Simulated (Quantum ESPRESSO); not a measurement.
# Collinear magnetic orders of RbNiCl3 with Quantum ESPRESSO, part 2 of 2

A self-consistent run ends on one state, which hangs on the start. Several orders of RbNiCl3 are started in Quantum ESPRESSO and their energies compared.

Quantum ESPRESSO 7.5; PBE with U = 6 eV on Ni d (ortho-atomic projectors); plane waves with GBRV 1.5 PBE potentials, no spin-orbit coupling.

So far, absolute magnetization (μB): step 2 (start 1: ferro ++) 4.13.

## (3) Start 2: antiferro +−

The input, pw.in:

```
&CONTROL
  calculation = 'scf'
  prefix = 'pwscf'
  outdir = './tmp'
  pseudo_dir = './pseudo'
  disk_io = 'nowf'
/
&SYSTEM
  ibrav = 0
  celldm(1) = 8
  nat = 10
  ntyp = 4
  ecutwfc = 40
  ecutrho = 280
  nbnd = 62
  occupations = 'smearing'
  smearing = 'fd'
  degauss = 0.00367493
  nspin = 2
  starting_magnetization(1) = 0
  starting_magnetization(2) = 0.1111
  starting_magnetization(3) = -0.1111
  starting_magnetization(4) = 0
/
&ELECTRONS
  conv_thr = 2d-08
  electron_maxstep = 150
  mixing_beta = 0.3
/
ATOMIC_SPECIES
Rb     85.4678 rb_pbe_v1.uspp.F.UPF
Ni1    58.6934 ni_pbe_v1.4.uspp.F.UPF
Ni2    58.6934 ni_pbe_v1.4.uspp.F.UPF
Cl     35.4500 cl_pbe_v1.4.uspp.F.UPF
CELL_PARAMETERS alat
   1.6428806495965    0.0000000000000    0.0000000000000
  -0.8214403247983    1.4227763779316    0.0000000000000
   0.0000000000000    0.0000000000000    1.3950903115050
ATOMIC_POSITIONS crystal
Rb      0.3333333333    0.6666666667    0.7500000000
Rb      0.6666666667    0.3333333333    0.2500000000
Ni1     0.0000000000    0.0000000000    0.0000000000
Ni2     0.0000000000    0.0000000000    0.5000000000
Cl      0.1566000000    0.8434000000    0.2500000000
Cl      0.3132000000    0.1566000000    0.7500000000
Cl      0.1566000000    0.3132000000    0.2500000000
Cl      0.8434000000    0.1566000000    0.7500000000
Cl      0.6868000000    0.8434000000    0.2500000000
Cl      0.8434000000    0.6868000000    0.7500000000
K_POINTS automatic
4 4 4 0 0 0
HUBBARD {ortho-atomic}
U Ni1-3d 6.0000
U Ni2-3d 6.0000
```

On the command line:

```
$ OMP_NUM_THREADS=1 mpirun -n 4 pw.x -nk 4 -in pw.in > pw.out
```

Log:

```text
[banner, memory and clock lines left out]
Program PWSCF v.7.5 starts

     Message from routine setup:
     using ibrav=0 with symmetry is DISCOURAGED, use correct ibrav instead

     bravais-lattice index     =            0
     lattice parameter (alat)  =       8.0000  a.u.
     unit-cell volume          =    1669.6096 (a.u.)^3
     number of atoms/cell      =           10
     number of atomic types    =            4
     number of electrons       =        96.00
     number of Kohn-Sham states=           62
     kinetic-energy cutoff     =      40.0000  Ry
     charge density cutoff     =     280.0000  Ry
     scf convergence threshold =      2.0E-08
     mixing beta               =       0.3000
     number of iterations used =            8  plain     mixing
     Exchange-correlation=  SLA  PW   PBX  PBC
                           (   1   4   3   4   0   0   0)
     Hubbard projectors: ortho-atomic
     Hubbard parameters of DFT+U (Dudarev formulation) in eV:
     U(Ni1-3d) =  6.0000
     U(Ni2-3d) =  6.0000

     Internal variables: lda_plus_u =T, lda_plus_u_kind = 0

     Internal variables: orbital_resolved =F, hub_pot_fix =F, apply_U = F

     celldm(1)=   8.000000  celldm(2)=   0.000000  celldm(3)=   0.000000
     celldm(4)=   0.000000  celldm(5)=   0.000000  celldm(6)=   0.000000

     crystal axes: (cart. coord. in units of alat)
               a(1) = (   1.642881   0.000000   0.000000 )
               a(2) = (  -0.821440   1.422776   0.000000 )
               a(3) = (   0.000000   0.000000   1.395090 )

     reciprocal axes: (cart. coord. in units 2 pi/alat)
               b(1) = (  0.608687  0.351426 -0.000000 )
               b(2) = (  0.000000  0.702851  0.000000 )
               b(3) = (  0.000000 -0.000000  0.716799 )

     PseudoPot. # 1 for Rb read from file:
     rb_pbe_v1.uspp.F.UPF
     Pseudo is Ultrasoft + core correction, Zval =  9.0

     PseudoPot. # 2 for Ni read from file:
     ni_pbe_v1.4.uspp.F.UPF
     Pseudo is Ultrasoft + core correction, Zval = 18.0

     PseudoPot. # 3 for Ni read from file:
     ni_pbe_v1.4.uspp.F.UPF
     Pseudo is Ultrasoft + core correction, Zval = 18.0

     PseudoPot. # 4 for Cl read from file:
     cl_pbe_v1.4.uspp.F.UPF
     Pseudo is Ultrasoft + core correction, Zval =  7.0

     atomic species   valence    mass     pseudopotential
     Rb                9.00    85.46780     Rb( 1.00)
     Ni1              18.00    58.69340     Ni( 1.00)
     Ni2              18.00    58.69340     Ni( 1.00)
     Cl                7.00    35.45000     Cl( 1.00)

     Starting magnetic structure
     atomic species   magnetization
     Rb              0.000
     Ni1             0.111
     Ni2            -0.111
     Cl              0.000

     12 Sym. Ops., with inversion, found

   Cartesian axes

     site n.     atom                  positions (alat units)
         1        Rb     tau(   1) = (  -0.0000000   0.9485176   1.0463177  )
         2        Rb     tau(   2) = (   0.8214403   0.4742588   0.3487726  )
         3        Ni1    tau(   3) = (   0.0000000   0.0000000   0.0000000  )
         4        Ni2    tau(   4) = (   0.0000000   0.0000000   0.6975452  )
         5        Cl     tau(   5) = (  -0.4355277   1.1999696   0.3487726  )
         6        Cl     tau(   6) = (   0.3859127   0.2228068   1.0463177  )
         7        Cl     tau(   7) = (  -0.0000000   0.4456136   0.3487726  )
         8        Cl     tau(   8) = (   1.2569680   0.2228068   1.0463177  )
         9        Cl     tau(   9) = (   0.4355277   1.1999696   0.3487726  )
        10        Cl     tau(  10) = (   0.8214403   0.9771628   1.0463177  )

     number of k points=    13  Fermi-Dirac smearing, width (Ry)=  0.0037
                       cart. coord. in units 2pi/alat
        k(    1) = (   0.0000000   0.0000000   0.0000000), wk =   0.0156250
        k(    2) = (   0.0000000   0.0000000   0.1791999), wk =   0.0312500
        k(    3) = (   0.0000000   0.0000000  -0.3583997), wk =   0.0156250
        k(    4) = (   0.0000000   0.1757128   0.0000000), wk =   0.0937500
        k(    5) = (   0.0000000   0.1757128   0.1791999), wk =   0.0937500
        [... 8 further k-points ...]

     Dense  grid:   132005 G-vectors     FFT dimensions: (  72,  72,  60)

     Smooth grid:    57159 G-vectors     FFT dimensions: (  54,  54,  45)

     Check: negative core charge=   -0.000003
     Generating pointlists ...
     new r_m :   0.3391 (alat units)  2.7124 (a.u.) for type    1
     new r_m :   0.2334 (alat units)  1.8674 (a.u.) for type    2
     new r_m :   0.2334 (alat units)  1.8674 (a.u.) for type    3
     new r_m :   0.2334 (alat units)  1.8674 (a.u.) for type    4

     Initial potential from superposition of free atoms

     starting charge      90.9889, renormalised to      96.0000

     negative rho (up, down):  1.238E-01 1.238E-01

     STARTING HUBBARD OCCUPATIONS:

     =================== HUBBARD OCCUPATIONS ===================
     ------------------------ ATOM    3 ------------------------
     Tr[ns(  3)] (up, down, total) =   5.00000  3.00000  8.00000
     Atomic magnetic moment for atom   3 =   2.00000
     [... lines left out ...]
     ------------------------ ATOM    4 ------------------------
     Tr[ns(  4)] (up, down, total) =   3.00000  5.00000  8.00000
     Atomic magnetic moment for atom   4 =  -2.00000
     [... lines left out ...]
     Number of occupied Hubbard levels =   16.0000

     Atomic wfc used for Hubbard projectors are orthogonalized

     Starting wfcs are   70 randomized atomic wfcs

     Self-consistent Calculation

     iteration #  1     ecut=    40.00 Ry     beta= 0.30
     Davidson diagonalization with overlap
     ethr =  1.00E-02,  avg # of iterations =  4.5

     =================== HUBBARD OCCUPATIONS ===================
     ------------------------ ATOM    3 ------------------------
     Tr[ns(  3)] (up, down, total) =   4.48446  1.89174  6.37620
     Atomic magnetic moment for atom   3 =   2.59271
     [... lines left out ...]
     ------------------------ ATOM    4 ------------------------
     Tr[ns(  4)] (up, down, total) =   1.89307  4.48701  6.38009
     Atomic magnetic moment for atom   4 =  -2.59394
     [... lines left out ...]
     Number of occupied Hubbard levels =   12.7563

     negative rho (up, down):  1.203E-01 1.203E-01

     total energy              =    -987.59253334 Ry
     estimated scf accuracy    <      18.83147243 Ry

     total magnetization       =     0.02 Bohr mag/cell
     absolute magnetization    =     5.83 Bohr mag/cell

     iteration #  2     ecut=    40.00 Ry     beta= 0.30
     Davidson diagonalization with overlap
     ethr =  1.00E-02,  avg # of iterations =  3.3

     negative rho (up, down):  1.186E-01 1.186E-01

     total energy              =    -991.31861087 Ry
     estimated scf accuracy    <      15.21080305 Ry

     total magnetization       =    -0.01 Bohr mag/cell
     absolute magnetization    =     0.91 Bohr mag/cell

     [... further iterations left out ...]

     iteration # 15     ecut=    40.00 Ry     beta= 0.30
     Davidson diagonalization with overlap
     ethr =  9.67E-10,  avg # of iterations =  2.0

     negative rho (up, down):  1.156E-01 1.156E-01

     total energy              =    -993.29197507 Ry
     estimated scf accuracy    <       0.00000009 Ry

     total magnetization       =     0.00 Bohr mag/cell
     absolute magnetization    =     3.90 Bohr mag/cell

     iteration # 16     ecut=    40.00 Ry     beta= 0.30
     Davidson diagonalization with overlap
     ethr =  9.45E-11,  avg # of iterations =  3.2

     negative rho (up, down):  1.156E-01 1.156E-01

     Magnetic moment per site  (integrated on atomic sphere of radius R)
     atom   1 (R=0.339)  charge=  7.7704  magn= -0.0000
     atom   2 (R=0.339)  charge=  7.7704  magn= -0.0000
     atom   3 (R=0.233)  charge= 16.1868  magn=  1.6748
     atom   4 (R=0.233)  charge= 16.1868  magn= -1.6748
     atom   5 (R=0.233)  charge=  5.2555  magn= -0.0000
     atom   6 (R=0.233)  charge=  5.2555  magn= -0.0000
     atom   7 (R=0.233)  charge=  5.2555  magn= -0.0000
     atom   8 (R=0.233)  charge=  5.2555  magn= -0.0000
     atom   9 (R=0.233)  charge=  5.2555  magn= -0.0000
     atom  10 (R=0.233)  charge=  5.2555  magn= -0.0000

     End of self-consistent calculation

     =================== HUBBARD OCCUPATIONS ===================
     ------------------------ ATOM    3 ------------------------
     Tr[ns(  3)] (up, down, total) =   4.97504  3.30578  8.28082
     Atomic magnetic moment for atom   3 =   1.66926
     [... lines left out ...]
     ------------------------ ATOM    4 ------------------------
     Tr[ns(  4)] (up, down, total) =   3.30578  4.97504  8.28082
     Atomic magnetic moment for atom   4 =  -1.66926
     [... lines left out ...]
     Number of occupied Hubbard levels =   16.5616

     [... lines left out ...]
     the Fermi energy is     5.2233 ev

!    total energy              =    -993.29197613 Ry
     estimated scf accuracy    <       0.00000001 Ry
     smearing contrib. (-TS)   =      -0.00000000 Ry
     internal energy E=F+TS    =    -993.29197613 Ry

     The total energy is F=E-TS. E is the sum of the following terms:
     one-electron contribution =    -895.48493239 Ry
     hartree contribution      =     479.39259752 Ry
     xc contribution           =    -154.24390536 Ry
     ewald contribution        =    -423.10225412 Ry
     Hubbard energy            =       0.14651823 Ry

     total magnetization       =    -0.00 Bohr mag/cell
     absolute magnetization    =     3.90 Bohr mag/cell

     convergence has been achieved in  16 iterations
```

The job ended after 1.8 min (4 MPI ranks of Intel Xeon Platinum 8488C (Sapphire Rapids), shared host; peak memory 1.2 GiB; 7.1 min of CPU time).

Spin moment in the atom's sphere by atom:

```
atom  spin moment in the atom's sphere (μB)
 Rb1                                   0.00
 Rb2                                   0.00
 Ni3                                   1.67
 Ni4                                  -1.67
 Cl5                                   0.00
 Cl6                                   0.00
 Cl7                                   0.00
 Cl8                                   0.00
 Cl9                                   0.00
Cl10                                   0.00
```

This step gave:

```yaml
smearing_term_ts: 6.44e-14 eV
magnetization: 0 μB
absolute_magnetization: 3.899 μB
final_state: antiferromagnetic
```

## (4) Run 3, typed as no spin polarisation

Edit pw.in of step 3 so:

```diff
@@ -11,3 +11,3 @@
   nat = 10
-  ntyp = 4
+  ntyp = 3
   ecutwfc = 40
@@ -18,7 +18,2 @@
   degauss = 0.00367493
-  nspin = 2
-  starting_magnetization(1) = 0
-  starting_magnetization(2) = 0.1111
-  starting_magnetization(3) = -0.1111
-  starting_magnetization(4) = 0
 /
@@ -31,4 +26,3 @@
 Rb     85.4678 rb_pbe_v1.uspp.F.UPF
-Ni1    58.6934 ni_pbe_v1.4.uspp.F.UPF
-Ni2    58.6934 ni_pbe_v1.4.uspp.F.UPF
+Ni     58.6934 ni_pbe_v1.4.uspp.F.UPF
 Cl     35.4500 cl_pbe_v1.4.uspp.F.UPF
@@ -41,4 +35,4 @@
 Rb      0.6666666667    0.3333333333    0.2500000000
-Ni1     0.0000000000    0.0000000000    0.0000000000
-Ni2     0.0000000000    0.0000000000    0.5000000000
+Ni      0.0000000000    0.0000000000    0.0000000000
+Ni      0.0000000000    0.0000000000    0.5000000000
 Cl      0.1566000000    0.8434000000    0.2500000000
@@ -52,3 +46,2 @@
 HUBBARD {ortho-atomic}
-U Ni1-3d 6.0000
-U Ni2-3d 6.0000
+U Ni-3d 6.0000
```

Log:

```text
     [... lines left out ...]
Program PWSCF v.7.5 starts
     [... lines left out ...]
     number of atoms/cell      =           10
     [... lines left out ...]
     number of electrons       =        96.00
     number of Kohn-Sham states=           62
     kinetic-energy cutoff     =      40.0000  Ry
     charge density cutoff     =     280.0000  Ry
     scf convergence threshold =      2.0E-08
     [... lines left out ...]
     24 Sym. Ops., with inversion, found (12 have fractional translation)
     [... lines left out ...]
     number of k points=    12  Fermi-Dirac smearing, width (Ry)=  0.0037
     [... lines left out ...]
     iteration # 15     ecut=    40.00 Ry     beta= 0.30
     [... lines left out ...]
     Tr[ns(  3)] =   8.63776
     [... lines left out ...]
     Tr[ns(  4)] =   8.63776
     [... lines left out ...]
     the Fermi energy is     4.9295 ev
!    total energy              =    -992.96495753 Ry
     estimated scf accuracy    <          2.1E-09 Ry
     smearing contrib. (-TS)   =      -0.00778069 Ry
     [... lines left out ...]
     convergence has been achieved in  15 iterations
```

Elapsed: 51 s, on 4 MPI ranks; peak memory 1 GiB.

Numbers from this step:

| Quantity | Value |
| --- | --- |
| smearing term TS | 0.1059 eV |
| final state | non-magnetic (no spin polarisation) |

## (5) The states side by side

An order is kept where moments of 0.15 μB or more survive with the typed signs; meshes match where a doubled cell samples the same k points as the first cell.

Orders:

```
               start        final state  typed order kept  energy over the lowest (meV a seeded atom)  largest site moment (μB)  net moment (μB a cell of the first run)  mesh matched  CPU time (s)
            ferro ++      ferromagnetic               yes                                       4.824                     1.676                                        4           yes         375.5
        antiferro +-  antiferromagnetic               yes                                           0                     1.675                                        0           yes         423.4
no spin polarisation       non-magnetic                 -                                        2225                         0                                        0           yes         202.4
```

## (6) Occupations of the corrected shells in the lowest state

Occupations of the Hubbard shells:

```
block  type  shell  spin  electrons             occupation numbers
    3   Ni1     3d    up      4.975  0.993 0.995 0.995 0.996 0.996
    3   Ni1     3d  down      3.306  0.167 0.167 0.988 0.992 0.992
    4   Ni2     3d    up      3.306  0.167 0.167 0.988 0.992 0.992
    4   Ni2     3d  down      4.975  0.993 0.995 0.995 0.996 0.996
```

## (7) Results

```json
{
  "lowest state found": "antiferromagnetic (from antiferro +-)",
  "largest site moment": "1.67 μB",
  "next state with moments": "ferromagnetic, 4.82 meV a seeded atom higher",
  "state without moments (under the same U)": "2225 meV a seeded atom higher"
}
```

What this shows: Under a U the spinless run pays the Hubbard penalty of a partly filled shell, so its energy overstates what forming the moments gains. Only these 3 starts were compared; other wavevectors, canted and longer-period orders were not. In another run degenerate orbitals of a corrected shell are partly filled, so under the U its energy may be too high.

[Logs and program files are shortened in this print: banners, set-up blocks, solver, clock and traceback lines can be left out without a mark of their own.]

[Logs are printed without paths, hosts, clocks, repeated set-up lines and the standing remarks that a program may print on its own settings, such as how far it seeks lower states.]

[Hosts, paths, dates, database ids (printed as entryN), source tags and the programs' standing remarks are cut or masked in the printed files.]

[Where a cell is said to come from a database of computed structures, the database is the Materials Project.]
